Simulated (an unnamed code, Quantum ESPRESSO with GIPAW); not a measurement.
## KSO2F: NMR parameters from first principles

Aim: the magnetic shielding tensor of every site in KSO2F and the field gradients at its nuclei.

Main program and level: Quantum ESPRESSO with GIPAW 8.0dev (patched build); DFT, PBEsol, plane-wave PAW (pslibrary 1.0.0 recipes), scalar-relativistic, GIPAW; a patched development version of the program.

Report form: the programs' logs are mostly left out.

### Step 1. The starting structure

It takes space group P2_1/m (No. 11, monoclinic). The conventional cell has a = 4.658 Å, b = 5.663 Å, c = 6.962 Å, α = 90.00°, β = 107.73°, γ = 90.00°. Nearest to K lie 3 F at 2.82 to 3.11 Å and 6 O at 2.83 to 2.93 Å. Nearest to S lie 2 O at 1.49 Å and 1 F at 1.80 Å. Nearest to F lie 2 S at 1.80 to 2.94 Å and 3 K at 2.82 to 3.11 Å. Nearest to O lie 1 S at 1.49 Å and 3 K at 2.83 to 2.93 Å. Farther neighbours and most contacts between anions are not listed.

Structure file:

```cif
data_structure
_symmetry_space_group_name_H-M 'P2_1/m'
_symmetry_Int_Tables_number 11
_cell_length_a 4.6580
_cell_length_b 5.6630
_cell_length_c 6.9620
_cell_angle_alpha 90.000
_cell_angle_beta 107.730
_cell_angle_gamma 90.000
_cell_volume 174.92
loop_
_atom_site_label
_atom_site_type_symbol
_atom_site_symmetry_multiplicity
_atom_site_Wyckoff_symbol
_atom_site_fract_x
_atom_site_fract_y
_atom_site_fract_z
_atom_site_occupancy
K1 K 2 e 0.15929 0.25000 0.29212 1
S1 S 2 e 0.40105 0.25000 0.82044 1
F1 F 2 e 0.80559 0.25000 0.88325 1
O1 O 4 f 0.66529 0.53380 0.30638 1
```

The cell is an entry of the Crystallography Open Database; it need not be the form that is stable at ambient conditions.

This structure had its atoms relaxed beforehand (DFT, PBEsol, plane-wave PAW (pslibrary 1.0.0 recipes), Quantum ESPRESSO with GIPAW), starting from the database entry, since shieldings follow bond lengths closely.

### Step 2. Ground state

The shielding is a linear response of the occupied states, which this run provides. It is converged far beyond what an energy needs, since the response uses the wavefunctions themselves. No empty states are asked for: the response is solved without them. The mesh has a spacing of 0.37 Å⁻¹ at most. The PAW files were made with ld1.x from the pslibrary 1.0.0 recipes, with GIPAW reconstruction switched on (the recipe of F slightly mended, as the packaged one fails to give a sound file).

File scf.in:

```
&control
  calculation = 'scf'
  prefix = 'x'
  outdir = './tmp/'
  pseudo_dir = './'
/
&system
  ibrav = 0
  nat = 10
  ntyp = 4
  ecutwfc = 55
  ecutrho = 330
  nbnd = 34
/
&electrons
  conv_thr = 1.0d-10
  mixing_beta = 0.7
  electron_maxstep = 100
/
ATOMIC_SPECIES
  K 39.098 K.pbesol-spn-kjpaw_psl.1.0.0-gipaw.UPF
  S 32.060 S.pbesol-n-kjpaw_psl.1.0.0-gipaw.UPF
  F 18.998 F.pbesol-n-kjpaw_psl.1.0.0-gipaw.UPF
  O 15.999 O.pbesol-n-kjpaw_psl.1.0.0-gipaw.UPF
CELL_PARAMETERS angstrom
  4.65800000 0.00000000 0.00000000
  0.00000000 5.66300000 0.00000000
  -2.12015061 0.00000000 6.63132003
ATOMIC_POSITIONS crystal
  K 0.15929093 0.25000000 0.29211615
  K 0.84070907 0.75000000 0.70788385
  S 0.40104990 0.25000000 0.82043935
  S 0.59895010 0.75000000 0.17956065
  F 0.80559381 0.25000000 0.88324793
  F 0.19440619 0.75000000 0.11675207
  O 0.66529315 0.53379864 0.30638119
  O 0.33470685 0.03379864 0.69361881
  O 0.33470685 0.46620136 0.69361881
  O 0.66529315 0.96620136 0.30638119
K_POINTS automatic
  4 3 3 1 1 1
```

Launch:

```bash
mpirun -np 4 pw.x -nk 4 -in scf.in > scf.out
```

It converged in 32 cycles to an estimated accuracy of 4e-11 Ry, on 12 irreducible k-points.

### Step 3. Shieldings

A uniform field breaks periodicity, so gipaw.x applies it as a wave of small q and takes the limit. It solves for the first-order states, builds the induced current and gets the field at each nucleus by Biot–Savart; the PAW spheres add what the smooth waves miss near the nuclei. pawproj makes the reconstruction use the PAW data sets' own projectors.

File nmr.in:

```
&inputgipaw
  job = 'nmr'
  prefix = 'x'
  tmp_dir = './tmp/'
  restart_mode = 'from_scratch'
  verbosity = 'low'
  q_gipaw = 0.01
  spline_ps = .true.
  conv_threshold = 1.0d-11
  use_nmr_macroscopic_shape = .false.
  pawproj(1) = .true.
  pawproj(2) = .true.
  pawproj(3) = .true.
  pawproj(4) = .true.
/
```

Launch:

```bash
mpirun -np 4 gipaw.x -in nmr.in > nmr.out
```

The f-sum rule is met to 0.0087 of 67.5 (0.01 %). Converged shieldings require that this miss be small, but a small miss does not prove them.

From the symmetric part of each tensor, with principal values σ11 ≤ σ22 ≤ σ33: σ_iso is their mean, the span is σ33 − σ11 and the skew 3(σ_iso − σ22)/span. (gipaw.x prints an anisotropy in another convention.)

| site | atom no. | atoms in cell | σ_iso (ppm) | span (ppm) | skew |
| --- | --- | --- | --- | --- | --- |
| K | 1 | 2 | 1201.9 | 22.0 | 0.17 |
| S | 3 | 2 | -181.5 | 340.8 | -0.43 |
| F | 5 | 2 | 12.6 | 453.3 | 0.89 |
| O | 7 | 4 | -48.9 | 257.4 | -0.45 |

The macroscopic shape term is switched off. For a spherical sample the valence susceptibility of this run would add about 7 ppm to every site, a rough estimate, since the susceptibility converges slowly and lacks part of the PAW terms. Differences within the crystal don't depend on it, but shieldings of different compounds can't be compared to better than a few ppm without it.

In this run the largest span is that of F (site symmetry m), with principal values -146.5, -122.6 and 306.8 ppm. On F the most shielded direction lies 5° off its short bond to S: a field along the bond can't mix the bonding orbital with those across it, so the paramagnetic term is smallest there.

How the isotropic values are made up (ppm). The core part is that of the free atom's core; bare is the current of the smooth valence states; the last two are what the PAW spheres add to the diamagnetic and the paramagnetic current:

| site | core | bare | reconstruction, dia | reconstruction, para |
| --- | --- | --- | --- | --- |
| K | 1192.4 | 124.1 | -3.5 | -111.1 |
| S | 978.8 | -70.6 | -5.8 | -1084.0 |
| F | 305.8 | 39.7 | 42.4 | -375.3 |
| O | 270.5 | -15.5 | 17.2 | -321.1 |

### Step 4. Electric field gradients

17O, 39K and 33S have a quadrupole moment, which couples to the field gradient and broadens the lines. The gradient is a property of the ground-state density and needs no response; it is taken from a second code that counts the whole PAW charge. C_Q = eQV_zz/h, with Q = -0.02558 barn for 17O, 0.0603 barn for 39K, -0.0694 barn for 33S.

This step: DFT, PBEsol, plane-wave PAW, default files (PAW set soft_2), scalar-relativistic, field gradients (unnamed code), on the same atoms.

File input.yaml:

```yaml
crystal:
  lattice:
    - [4.658, 0.0, 0.0]
    - [0.0, 5.663, 0.0]
    - [-2.1201506117, 0.0, 6.6313200333]
  atoms:
    - { symbol: K, position: [0.1592909271, 0.25, 0.2921161492] }
    - { symbol: K, position: [0.8407090729, 0.75, 0.7078838508] }
    - { symbol: S, position: [0.4010499026, 0.25, 0.8204393516] }
    - { symbol: S, position: [0.5989500974, 0.75, 0.1795606484] }
    - { symbol: F, position: [0.8055938091, 0.25, 0.883247931] }
    - { symbol: F, position: [0.1944061909, 0.75, 0.116752069] }
    - { symbol: O, position: [0.665293149, 0.5337986368, 0.3063811861] }
    - { symbol: O, position: [0.334706851, 0.0337986368, 0.6936188139] }
    - { symbol: O, position: [0.334706851, 0.4662013632, 0.6936188139] }
    - { symbol: O, position: [0.665293149, 0.9662013632, 0.3063811861] }
kpoints:
  mp_grid: { grid: [4, 3, 3] }
scf:
  occupations: { method: fixed }
hamiltonian:
  xc: pbesol
  pseudopotentials: { kind: paw, frozen_core: stored }
output:
  forces: false
  stress: false
  efg: { quadrupole_moments_barn: { K: 0.0603, S: -0.0694, O: -0.02558 } }
```

Launch:

```bash
dft run input.yaml --threads 4 --pin off --max-ram 8192MiB --backend cpu --events-out ev --progress --plain --runs-dir out
```

The job ended after 1.5 s (4 threads; peak memory 0.5 GiB; 5.2 s of CPU time).

The coupling of 33S on S (spin 3/2, C_Q 33.59 MHz) is strong: ν_Q = 3C_Q/[2I(2I−1)] reaches 55 % of the Zeeman splitting at 9.4 T. Second-order theory fails there; such lines are recorded static at high field, or by NQR.

### Step 5. Sites, surroundings and shifts

Covalently bonded atoms count as neighbours within 1.18 times the sum of their radii. Otherwise a cation's neighbours lie within 1.2 times its shortest bond (1.3 for large cations, each anion's radius taken off where they differ), and an anion's are the cations that count it.

| site | atom no. | atoms in cell | surroundings | bonds (Å) | σ_iso (ppm) | C_Q (MHz) | η_Q |
| --- | --- | --- | --- | --- | --- | --- | --- |
| K | 1 | 2 | KF3O6 | 2.82 to 3.11 | 1201.9 | -1.38 | 0.03 |
| S | 3 | 2 | SFO2 | 1.49 to 1.80 | -181.5 | 33.6 | 0.71 |
| F | 5 | 2 | bound to SK3 | 1.80 to 3.11 | 12.6 | - | - |
| O | 7 | 4 | non-bridging on S; 4 neighbours | 1.49 to 2.93 | -48.9 | -5.93 | 0.64 |

Simulated spectrum: 19F MAS at 60 kHz, 7.05 T (282.5 MHz), lines broadened by 2 ppm; the axis counts ppm from the isotropic position of F, as −Δσ; rigid lattice, with dipolar and J couplings left out. Lines over 1.5 % of the strongest (ppm: area): 212.4: 0.17, 0.0: 1.00, -212.4: 0.11, -424.7: 0.04. Spinning sidebands lie 212.4 ppm apart.

Simulated spectrum: 17O fast MAS, 20 T (115.5 MHz), central transition to second order, lines broadened by 1.5 ppm; the axis counts ppm from the isotropic position of O, as −Δσ; rigid lattice, with dipolar and J couplings and satellite transitions left out.

offset (ppm), intensity and a bar:
```
      6.9       0.00 
      5.2       0.00 
      3.4       0.00 
      1.6       0.01 
      0.0       0.05 ##
     -1.8       0.31 #########
     -3.5       0.35 ###########
     -5.1       0.38 ###########
     -6.9       0.41 ############
     -8.7       0.45 ##############
    -10.3       0.50 ###############
    -12.1       0.57 #################
    -13.8       0.71 #####################
    -15.3       0.89 ###########################
    -15.6       0.87 ##########################
    -17.2       0.73 ######################
    -19.0       0.70 #####################
    -20.8       0.77 #######################
    -22.4       1.00 ##############################
    -24.1       0.49 ###############
    -25.9       0.36 ###########
    -27.5       0.32 ##########
    -29.3       0.29 #########
    -31.1       0.26 ########
    -32.8       0.24 #######
    -34.5       0.22 #######
    -36.2       0.12 ####
    -38.0       0.09 ###
    -39.6       0.08 ##
    -41.4       0.07 ##
    -43.1       0.01 
    -44.8       0.00 
    -46.5       0.00 
    -48.3       0.00 
    -49.9       0.00
```

Most prominent maxima (ppm: height): -15.3: 0.89, -22.4: 1.00.

Simulated spectrum: 39K fast MAS, 23.5 T (46.7 MHz), central transition to second order, lines broadened by 3 ppm; the axis counts ppm from the isotropic position of K, as −Δσ; rigid lattice, with dipolar and J couplings and satellite transitions left out.

offset (ppm), intensity and a bar:
```
      6.6       0.00 
      4.3       0.00 
      2.0       0.01 
     -0.3       0.01 
     -2.5       0.02 #
     -4.8       0.07 ##
     -7.1       0.62 ###################
     -8.7       1.00 ##############################
     -9.3       0.98 #############################
    -11.6       0.67 ####################
    -13.9       0.54 ################
    -16.1       0.49 ###############
    -18.4       0.45 ##############
    -20.7       0.44 #############
    -23.0       0.43 #############
    -25.2       0.44 #############
    -27.5       0.47 ##############
    -29.8       0.55 ################
    -32.0       0.73 ######################
    -32.9       0.79 ########################
    -34.3       0.61 ##################
    -36.6       0.15 ####
    -38.8       0.09 ###
    -41.1       0.08 ##
    -43.4       0.07 ##
    -45.7       0.07 ##
    -47.9       0.06 ##
    -50.2       0.06 ##
    -52.5       0.05 ##
    -54.7       0.02 #
    -57.0       0.00 
    -59.3       0.00 
    -61.4       0.00 
    -63.8       0.00 
    -66.1       0.00 
    -68.2       0.00
```

Most prominent maxima (ppm: height): -8.7: 1.00, -32.9: 0.79.

### Step 6. Other settings and structures

Each row names what was changed: another q tests the long-wave limit.

Changes of σ_iso (ppm) against the run above (PBEsol, cutoffs 55 and 330 Ry, mesh 4×3×3).

| run | f-sum miss | K | S | F | O |
| --- | --- | --- | --- | --- | --- |
| q_gipaw 0.03 | 0.0095 | -0.2 | +0.5 | +0.1 | +0.1 |

### Step 7. A run with a fault

One more run, with a slip of the kind that is easily made.

Changes to scf.in since step 2:

```diff
@@ -17,3 +17,3 @@
   mixing_beta = 0.7
-  electron_maxstep = 100
+  electron_maxstep = 3
 /
```

Launch:

```bash
mpirun -np 4 pw.x -nk 4 -in scf.in > scf.out
```

The SCF did not converge, so no response was computed. The fault: too few SCF iterations. 

### Step 8. Results

```
19F shielding without shape term : 12.6 ppm
17O shielding without shape term : -48.9 ppm
17O size of C_Q                  : 5.93 MHz
39K shielding without shape term : 1201.9 ppm
39K size of C_Q                  : 1.38 MHz
33S shielding without shape term : -181.5 ppm
33S size of C_Q                  : 33.59 MHz
```

What this shows: 19F has one site (bound to SK3), with isotropic shielding 12.6 ppm (shape term left out). A shift needs a reference, δ = σ_ref − σ, fixed on measured compounds; for 19F of this kind at this level too few were at hand, or they scattered too widely about a line, so none is given. A finer mesh and a higher cutoff were not carried through on these files. In PBE checks against another PAW code, field gradients made this way came out (cores as stored) 4 to 9 % larger on O (three silicas and corundum) and 6 % smaller on Al (corundum alone). This build of gipaw.x prints that it is not audited and that its numbers are no references by themselves. It also reports spline_ps as false although the input sets it; why was not traced. The field gradients use PAW files made for PBE.

[Logs are printed without paths, hosts, clocks, repeated set-up lines and the standing remarks that a program may print on its own settings, such as how far it seeks lower states.]

[Hosts, paths, dates, database ids (printed as entryN), source tags and the programs' standing remarks are cut or masked in the printed files.]

[Where no reference line passes its bar on scatter, no shift is given, so a measured shift of this compound may stand uncompared.]
